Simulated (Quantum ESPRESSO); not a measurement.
# Angle-resolved view of monolayer BaBiClO2, part 7 of 12

Aim: the bands that angle-resolved photoemission would see on monolayer BaBiClO2, and the vacuum level.

Quantum ESPRESSO 7.5; DFT, PBEsol, plane waves, norm-conserving PseudoDojo pseudopotentials, scalar-relativistic (the session's first sound run).

So far. Step 2 (The crystal that the slab is cut from): The run ends at a pressure of -3.40 GPa, with forces up to 0.38 eV/Å.

## 7. Bands by layer (continued)

Peaks of A(k,E) at the labelled points: for each region the eleven nearest the zero at most, each over 6 % of that point's highest, and the highest may be left out; weight and spread sum the levels within three half widths or 0.3 eV, so near peaks share levels. Peaks of the spectral function, the first 40 of 86 rows:

```
point  weight on  E (eV)  A (1/eV)  weight near the peak  rms spread of levels (eV)
    M      total   -2.31     8.499                     4                      0.101
    M      total   -2.21     14.34                     4                      0.101
    M      total   -2.05     7.794                     4                      0.101
    M      total   -1.61     13.02                     2                          0
    M      total   -1.17     6.851                     2                      0.125
    M      total   -0.93     6.537                     2                      0.125
    M      total    0.01     6.206                     1                          0
    M      total    4.03     12.69                     2                          0
    M        top   -2.31     1.903                 0.752                      0.069
    M        top   -2.21     3.458                 0.752                      0.069
    M        top   -1.61     7.596                 1.186                          0
    M        top   -1.17     2.768                 0.418                      0.002
    M     middle   -2.33     0.645                 0.255                      0.097
    M     middle   -2.21     0.924                 0.255                      0.097
    M     middle   -2.05     0.385                 0.255                      0.097
    M     middle   -1.61     0.679                 0.105                          0
    M     middle   -1.17     0.086                 0.027                      0.123
    M     middle   -0.93     0.106                 0.027                      0.123
    M     middle    0.01     0.189                  0.03                          0
    M     middle    4.03      0.46                 0.073                          0
    M     bottom   -2.31     3.271                 1.555                      0.103
    M     bottom   -2.21     5.371                 1.555                      0.103
    M     bottom   -2.05     3.147                 1.555                      0.103
    M     bottom   -1.61     1.729                 0.254                          0
    M     bottom   -1.17     1.789                  0.65                      0.122
    M     bottom   -0.93     2.512                  0.65                      0.122
    M     bottom    0.01     2.251                 0.363                          0
    M     bottom    4.03     10.59                 1.669                          0
    Γ      total   -4.07     12.35                     2                          0
    Γ      total   -2.29     6.452                     1                          0
    Γ      total   -1.43     17.01                     3                      0.019
    Γ      total   -0.57     17.64                     3                      0.013
    Γ      total    1.21     6.263                     1                          0
    Γ      total    4.15     6.266                     1                          0
    Γ      total    4.83     6.492                     1                          0
    Γ        top   -2.29     2.515                  0.39                          0
    Γ        top   -1.45     8.644                 1.397                      0.003
    Γ        top   -0.59     3.201                 0.541                      0.013
    Γ        top    4.83      2.22                 0.343                          0
    Γ     middle   -4.07     0.162                 0.026                          0
```

States with weight above 0.08 nearest the zero at M of the zone, within the window kept, -4.1 to 5.1 eV (levels that the program groups as degenerate share a row):

```
E (eV)  weight, total  weight, top  weight, middle  weight, bottom
 -2.33           1.00         0.22            0.08            0.39
 -2.21           2.00         0.50            0.13            0.75
 -2.04           1.00         0.04            0.05            0.42
 -1.61           2.00         1.19            0.10            0.25
 -1.17           1.00         0.42            0.01            0.26
 -0.92           1.00         0.00            0.02            0.39
  0.00           1.00         0.00            0.03            0.36
  4.03           2.00         0.03            0.07            1.67
```

States with weight above 0.08 nearest the zero at Γ of the zone, within the window kept, -4.1 to 5.1 eV (levels that the program groups as degenerate share a row):

```
E (eV)  weight, total  weight, top  weight, middle  weight, bottom
 -4.08           2.00         0.01            0.03            0.94
 -2.29           1.00         0.39            0.10            0.14
 -1.44           2.00         1.39            0.05            0.10
 -1.40           1.00         0.01            0.10            0.46
 -0.60           1.00         0.24            0.04            0.36
 -0.57           2.00         0.30            0.02            0.56
  1.20           1.00         0.01            0.02            0.70
  4.16           1.00         0.00            0.01            0.41
  4.83           1.00         0.34            0.08            0.04
```

States with weight above 0.08 nearest the zero at X of the zone, within the window kept, -4.1 to 5.1 eV (levels that the program groups as degenerate share a row):

```
E (eV)  weight, total  weight, top  weight, middle  weight, bottom
 -2.85           1.00         0.16            0.07            0.38
 -2.52           1.00         0.06            0.05            0.45
 -2.14           1.00         0.55            0.01            0.16
 -1.68           1.00         0.81            0.01            0.01
 -1.26           1.00         0.57            0.02            0.06
 -1.22           1.00         0.02            0.01            0.33
 -0.85           1.00         0.12            0.04            0.34
 -0.23           1.00         0.01            0.05            0.54
  3.48           1.00         0.02            0.04            0.80
  3.65           1.00         0.01            0.02            0.55
```

## 8. With spin–orbit coupling: self-consistent run

This step: DFT, PBEsol, plane waves, norm-conserving PseudoDojo pseudopotentials, with spin-orbit coupling (Quantum ESPRESSO 7.5).

Spin–orbit coupling splits and shifts levels of heavy atoms, so the bands are solved again with spinors.

The input, scf.in:

```
&control
  calculation = 'scf'
  prefix = 'pes'
  outdir = './tmp'
  pseudo_dir = './pp'
  tprnfor = .true.
  tefield = .true.
  dipfield = .true.
/
&system
  ibrav = 0
  nat = 5
  ntyp = 4
  ecutwfc = 84.0
  ecutrho = 336.0
  occupations = 'smearing'
  nbnd = 60
  smearing = 'fd'
  degauss = 0.00147
  noncolin = .true.
  lspinorb = .true.
  edir = 3
  emaxpos = 0.98
  eopreg = 0.04
  eamp = 0.0
/
&electrons
  conv_thr = 5e-09
  mixing_beta = 0.3
  electron_maxstep = 120
  mixing_mode = 'local-TF'
/
ATOMIC_SPECIES
Cl 35.4500 Cl.upf
Ba 137.3270 Ba.upf
O 15.9990 O.upf
Bi 208.9804 Bi.upf
CELL_PARAMETERS angstrom
 4.096523760 0.000000000 0.000000000
 0.000000000 4.096523760 0.000000000
 0.000000000 0.000000000 19.255402680
ATOMIC_POSITIONS crystal
Cl -0.000000010 -0.000000020 0.591042410
Ba 0.500000000 0.500000000 0.530421640
O 0.500000000 0.000000010 0.441551590
O 0.000000010 0.500000010 0.441551600
Bi 0.000000000 0.000000000 0.398331830
K_POINTS automatic
6 6 1 0 0 0
```

On the command line:

```
> OMP_NUM_THREADS=1 mpirun -n 8 pw.x -nk 4 -in scf.in > scf.out
```

Output:

```text
[banner, memory and clock lines left out]
Program PWSCF v.7.5 starts

          URL

     Presently no symmetry can be used with electric field

     bravais-lattice index     =            0
     lattice parameter (alat)  =       7.7413  a.u.
     unit-cell volume          =    2180.6209 (a.u.)^3
     number of atoms/cell      =            5
     number of atomic types    =            4
     number of electrons       =        44.00
     number of Kohn-Sham states=           60
     kinetic-energy cutoff     =      84.0000  Ry
     charge density cutoff     =     336.0000  Ry
     scf convergence threshold =      5.0E-09
     mixing beta               =       0.3000
     number of iterations used =            8  local-TF  mixing
     Exchange-correlation= PBESOL
                           (   1   4  10   8   0   0   0)
     Non magnetic calculation with spin-orbit

     celldm(1)=   7.741308  celldm(2)=   0.000000  celldm(3)=   0.000000
     celldm(4)=   0.000000  celldm(5)=   0.000000  celldm(6)=   0.000000

     crystal axes: (cart. coord. in units of alat)
               a(1) = (   1.000000   0.000000   0.000000 )
               a(2) = (   0.000000   1.000000   0.000000 )
               a(3) = (   0.000000   0.000000   4.700425 )

     reciprocal axes: (cart. coord. in units 2 pi/alat)
               b(1) = (  1.000000  0.000000  0.000000 )
               b(2) = (  0.000000  1.000000  0.000000 )
               b(3) = (  0.000000  0.000000  0.212747 )

     PseudoPot. # 1 for Cl read from file:
     ./pp/Cl.upf
     Pseudo is Norm-conserving + core correction, Zval =  7.0
     Generated using ONCVPSP code by D. R. Hamann
     Using radial grid of 1028 points, 10 beta functions with:
                l(1) =   0
                l(2) =   0
                l(3) =   1
                l(4) =   1
                l(5) =   1
                l(6) =   1
                l(7) =   2
                l(8) =   2
                l(9) =   2
               l(10) =   2

     PseudoPot. # 2 for Ba read from file:
     ./pp/Ba.upf
     Pseudo is Norm-conserving + core correction, Zval = 10.0
     Generated using ONCVPSP code by D. R. Hamann
     Using radial grid of 1936 points, 10 beta functions with:
                l(1) =   0
                l(2) =   0
                l(3) =   1
                l(4) =   1
                l(5) =   1
                l(6) =   1
[...]
PseudoPot. # 3 for O  read from file:
     ./pp/O.upf
     Pseudo is Norm-conserving + core correction, Zval =  6.0
     Generated using ONCVPSP code by D. R. Hamann
     Using radial grid of  936 points,  8 beta functions with:
[...]
PseudoPot. # 4 for Bi read from file:
     ./pp/Bi.upf
     Pseudo is Norm-conserving + core correction, Zval = 15.0
     Generated using ONCVPSP code by D. R. Hamann
     Using radial grid of 1562 points, 10 beta functions with:
[...]
l(3) =   1
                l(4) =   1
                l(5) =   1
                l(6) =   1
                l(7) =   2
                l(8) =   2
                l(9) =   2
               l(10) =   2

     atomic species   valence    mass     pseudopotential
     Cl                7.00    35.45000     Cl( 1.00)
     Ba               10.00   137.32700     Ba( 1.00)
     O                 6.00    15.99900     O ( 1.00)
     Bi               15.00   208.98040     Bi( 1.00)

     No symmetry found

   Cartesian axes

     site n.     atom                  positions (alat units)
         1        Cl     tau(   1) = (  -0.0000000  -0.0000000   2.7781505  )
         2        Ba     tau(   2) = (   0.5000000   0.5000000   2.4932071  )
         3        O      tau(   3) = (   0.5000000   0.0000000   2.0754801  )
         4        O      tau(   4) = (   0.0000000   0.5000000   2.0754802  )
         5        Bi     tau(   5) = (   0.0000000   0.0000000   1.8723289  )

     number of k points=    20  Fermi-Dirac smearing, width (Ry)=  0.0015
                       cart. coord. in units 2pi/alat
        k(    1) = (   0.0000000   0.0000000   0.0000000), wk =   0.0277778
        k(    2) = (   0.0000000   0.1666667   0.0000000), wk =   0.0555556
        k(    3) = (   0.0000000   0.3333333   0.0000000), wk =   0.0555556
        k(    4) = (   0.0000000  -0.5000000   0.0000000), wk =   0.0277778
        k(    5) = (   0.1666667   0.0000000   0.0000000), wk =   0.0555556
        k(    6) = (   0.1666667   0.1666667   0.0000000), wk =   0.0555556
        k(    7) = (   0.1666667   0.3333333   0.0000000), wk =   0.0555556
        k(    8) = (   0.1666667  -0.5000000   0.0000000), wk =   0.0555556
        k(    9) = (   0.1666667  -0.3333333   0.0000000), wk =   0.0555556
        k(   10) = (   0.1666667  -0.1666667   0.0000000), wk =   0.0555556
        k(   11) = (   0.3333333   0.0000000   0.0000000), wk =   0.0555556
        k(   12) = (   0.3333333   0.1666667   0.0000000), wk =   0.0555556
        k(   13) = (   0.3333333   0.3333333   0.0000000), wk =   0.0555556
        k(   14) = (   0.3333333  -0.5000000   0.0000000), wk =   0.0555556
        k(   15) = (   0.3333333  -0.3333333   0.0000000), wk =   0.0555556
        k(   16) = (   0.3333333  -0.1666667   0.0000000), wk =   0.0555556
        k(   17) = (  -0.5000000   0.0000000   0.0000000), wk =   0.0277778
        k(   18) = (  -0.5000000   0.1666667   0.0000000), wk =   0.0555556
        k(   19) = (  -0.5000000   0.3333333   0.0000000), wk =   0.0555556
        k(   20) = (  -0.5000000  -0.5000000   0.0000000), wk =   0.0277778

     Dense  grid:   226865 G-vectors     FFT dimensions: (  45,  45, 216)

     Initial potential from superposition of free atoms

     starting charge      43.9837, renormalised to      44.0000

     negative rho (up, down):  2.378E-05 0.000E+00

     Adding external electric field

     Computed dipole along edir(3) :
        Dipole                0.0306 Ry au,          0.0778 Debye
        Dipole field          0.0002 Ry au,

        Potential amp.       -0.0123 Ry
        Total length         34.9319 bohr

     Starting wfcs are   52 randomized atomic wfcs +    8 random wfcs

     per-process dynamical memory:   284.8 Mb

     Self-consistent Calculation

     iteration #  1     ecut=    84.00 Ry     beta= 0.30
     Davidson diagonalization with overlap
     ethr =  1.00E-02,  avg # of iterations =  5.8

     negative rho (up, down):  8.465E-08 0.000E+00

     Adding external electric field

     Computed dipole along edir(3) :
        Dipole                0.0086 Ry au,          0.0218 Debye
[...]
Dipole field         -0.0023 Ry au,

        Potential amp.        0.1631 Ry
        Total length         34.9319 bohr

     total energy              =    -318.76255168 Ry
     estimated scf accuracy    <       0.00000024 Ry

     iteration # 19     ecut=    84.00 Ry     beta= 0.30
     Davidson diagonalization with overlap
     ethr =  5.39E-10,  avg # of iterations =  7.9

     negative rho (up, down):  1.613E-05 0.000E+00

     Adding external electric field

     Computed dipole along edir(3) :
        Dipole               -0.4047 Ry au,         -1.0286 Debye
        Dipole field         -0.0023 Ry au,

        Potential amp.        0.1629 Ry
        Total length         34.9319 bohr

     total energy              =    -318.76255178 Ry
     estimated scf accuracy    <       0.00000011 Ry

     iteration # 20     ecut=    84.00 Ry     beta= 0.30
     Davidson diagonalization with overlap
     ethr =  2.57E-10,  avg # of iterations =  2.9

     negative rho (up, down):  3.469E-05 0.000E+00

     Adding external electric field

     Computed dipole along edir(3) :
        Dipole               -0.4053 Ry au,         -1.0301 Debye
        Dipole field         -0.0023 Ry au,

        Potential amp.        0.1632 Ry
        Total length         34.9319 bohr

     total energy              =    -318.76255180 Ry
     estimated scf accuracy    <       0.00000003 Ry

     iteration # 21     ecut=    84.00 Ry     beta= 0.30
     Davidson diagonalization with overlap
     ethr =  7.50E-11,  avg # of iterations =  2.0

     negative rho (up, down):  3.195E-05 0.000E+00

     Adding external electric field

     Computed dipole along edir(3) :
        Dipole               -0.4055 Ry au,         -1.0307 Debye
        Dipole field         -0.0023 Ry au,

        Potential amp.        0.1633 Ry
        Total length         34.9319 bohr

     total energy              =    -318.76255189 Ry
     estimated scf accuracy    <       0.00000002 Ry

     iteration # 22     ecut=    84.00 Ry     beta= 0.30
     Davidson diagonalization with overlap
     ethr =  4.02E-11,  avg # of iterations =  2.0

     Adding external electric field

     Computed dipole along edir(3) :
        Dipole               -0.4055 Ry au,         -1.0307 Debye
        Dipole field         -0.0023 Ry au,

        Potential amp.        0.1633 Ry
        Total length         34.9319 bohr

     End of self-consistent calculation

          k = 0.0000 0.0000 0.0000 ( 28331 PWs)   bands (ev):

   -26.1949 -26.1949 -24.7131 -24.7131 -24.6613 -24.6613 -21.8545 -21.8545
   -21.7696 -21.7696 -21.6430 -21.6430 -18.6188 -18.6188 -16.4718 -16.4718
   -14.7189 -14.7189 -12.6571 -12.6571 -10.7556 -10.7556 -10.6480 -10.6480
    -8.6621  -8.6621  -5.7303  -5.7303  -5.1027  -5.1027  -3.5594  -3.5594
    -2.7859  -2.7859  -2.6842  -2.6842  -2.6796  -2.6796  -1.9279  -1.9279
    -1.8527  -1.8527  -1.8121  -1.8121  -0.0998  -0.0998   2.9115   2.9115
     3.5415   3.5415   4.1153   4.1153   4.1969   4.1969   4.7773   4.7773
     5.2642   5.2642   5.5285   5.5286

          k = 0.0000 0.1667 0.0000 ( 28353 PWs)   bands (ev):

   -26.1781 -26.1781 -24.7213 -24.7096 -24.6627 -24.6425 -21.8773 -21.8221
   -21.7832 -21.7322 -21.6593 -21.6359 -18.5135 -18.4931 -16.6507 -16.6087
   -14.7913 -14.7354 -12.6871 -12.5837 -10.7671 -10.7374 -10.6834 -10.6328
    -9.0479  -9.0218  -5.7911  -5.4190  -5.0065  -4.9970  -3.3410  -3.3386
    -2.9107  -2.8926  -2.8064  -2.8025  -2.6671  -2.6447  -2.1597  -2.1154
    -1.9938  -1.9840  -1.5950  -1.5480   0.0012   0.5431   2.7617   3.1653
     3.6215   3.6741   4.0950   4.2597   4.4595   4.5182   4.5627   5.0552
     5.1841   5.1848   5.2731   5.2945

          k = 0.0000 0.3333 0.0000 ( 28366 PWs)   bands (ev):

   -26.1441 -26.1441 -24.7223 -24.7127 -24.6498 -24.6276 -21.8501 -21.8097
   -21.7875 -21.7256 -21.6544 -21.6344 -18.1777 -18.1706 -17.0761 -17.0234
[...]
5.4405   5.4822   5.6814   5.6924

          k = 0.0000-0.5000 0.0000 ( 28362 PWs)   bands (ev):

[...]
5.4626   5.4626   6.2953   6.2953

          k = 0.1667 0.0000 0.0000 ( 28353 PWs)   bands (ev):

[...]
5.1841   5.1848   5.2730   5.2945

          k = 0.1667 0.1667 0.0000 ( 28350 PWs)   bands (ev):

[...]
5.2318   5.2474   5.3792   5.4200

          k = 0.1667 0.3333 0.0000 ( 28327 PWs)   bands (ev):

[...]
5.6553   5.6814   5.7797   5.9670

          k = 0.1667-0.5000 0.0000 ( 28358 PWs)   bands (ev):

[...]
5.5185   5.6422   6.2844   6.3265

          k = 0.1667-0.3333 0.0000 ( 28327 PWs)   bands (ev):

[...]
5.6553   5.6814   5.7797   5.9670

          k = 0.1667-0.1667 0.0000 ( 28350 PWs)   bands (ev):

[...]
5.2318   5.2474   5.3792   5.4200

          k = 0.3333 0.0000 0.0000 ( 28366 PWs)   bands (ev):

[...]
5.4405   5.4822   5.6814   5.6924

          k = 0.3333 0.1667 0.0000 ( 28327 PWs)   bands (ev):

[...]
5.6553   5.6814   5.7797   5.9670

          k = 0.3333 0.3333 0.0000 ( 28324 PWs)   bands (ev):

[...]
6.3053   6.4300   6.4602   6.5442

          k = 0.3333-0.5000 0.0000 ( 28322 PWs)   bands (ev):

[...]
6.1759   6.3004   6.6483   6.6531

          k = 0.3333-0.3333 0.0000 ( 28324 PWs)   bands (ev):

[...]
6.3054   6.4306   6.4602   6.6062

          k = 0.3333-0.1667 0.0000 ( 28327 PWs)   bands (ev):

[...]
5.6553   5.6814   5.7797   5.9670

          k =-0.5000 0.0000 0.0000 ( 28362 PWs)   bands (ev):

[...]
5.4626   5.4626   6.2958   6.2959

          k =-0.5000 0.1667 0.0000 ( 28358 PWs)   bands (ev):

[...]
5.5185   5.6422   6.2844   6.3265

          k =-0.5000 0.3333 0.0000 ( 28322 PWs)   bands (ev):

[...]
3.7668   3.9657   5.3660   5.3763   5.4378   5.4758   5.7051   5.7468
     6.1759   6.3005   6.6481   6.6530

          k =-0.5000-0.5000 0.0000 ( 28280 PWs)   bands (ev):

   -26.0652 -26.0652 -24.7235 -24.7235 -24.6049 -24.6049 -21.7916 -21.7916
   -21.7617 -21.7617 -21.5956 -21.5956 -17.5559 -17.5559 -17.4750 -17.4750
   -14.5743 -14.5743 -12.9075 -12.9075 -11.7401 -11.7401 -11.1278 -11.1278
   -10.9773 -10.9773  -3.8598  -3.8598  -3.4335  -3.4335  -3.4056  -3.4056
    -3.3375  -3.3375  -2.9016  -2.9016  -2.8478  -2.8478  -2.4272  -2.4272
    -2.2036  -2.2036  -1.2974  -1.2974   2.1877   2.1877   3.2000   3.2000
     4.3488   4.3488   5.5570   5.5570   5.6363   5.6363   5.9826   5.9826
     6.5977   6.5977   6.7026   6.7026

     the Fermi energy is    -0.6413 ev

!    total energy              =    -318.76255190 Ry
     estimated scf accuracy    <          4.1E-09 Ry
     smearing contrib. (-TS)   =      -0.00000000 Ry
     internal energy E=F+TS    =    -318.76255190 Ry

     The total energy is F=E-TS. E is the sum of the following terms:
     one-electron contribution =   -1429.95318860 Ry
     hartree contribution      =     726.78607395 Ry
     xc contribution           =     -81.51123802 Ry
     ewald contribution        =     465.91485317 Ry
     electric field correction =       0.00094761 Ry

     convergence has been achieved in  22 iterations

     Forces acting on atoms (cartesian axes, Ry/au):

     atom    1 type  1   force =     0.00000004    0.00000007    0.00152597
     atom    2 type  2   force =    -0.00000002   -0.00000001    0.00156478
     atom    3 type  3   force =     0.00000001   -0.00000003    0.00285610
     atom    4 type  3   force =    -0.00000002   -0.00000004    0.00285519
     atom    5 type  4   force =    -0.00000001    0.00000002   -0.00880204

     Total force =     0.009928     Total SCF correction =     0.000075

     XML data file, charge density, pseudopotentials, collected wavefunctions

                                        0.00s GPU  (     723 calls)
```

Run time: 7.6 min. Hardware: 8 MPI ranks of Arm Neoverse V1, shared host.

Numbers from this step:

* free energy: -4336.9855 eV
* Fermi energy: -0.6413 eV
* gap on the k-mesh: 1.198 eV

(Part 7 of 12 ends here.)

[Logs are printed without paths, hosts, clocks, repeated set-up lines and the standing remarks that a program may print on its own settings, such as how far it seeks lower states.]

[Hosts, paths, dates, database ids (printed as entryN), source tags and the programs' standing remarks are cut or masked in the printed files.]

[Maps of the electrostatic potential energy from the unnamed code leave out the sawtooth potential of an applied field or a dipole correction, so their vacuum need not be flat; work functions include it.]
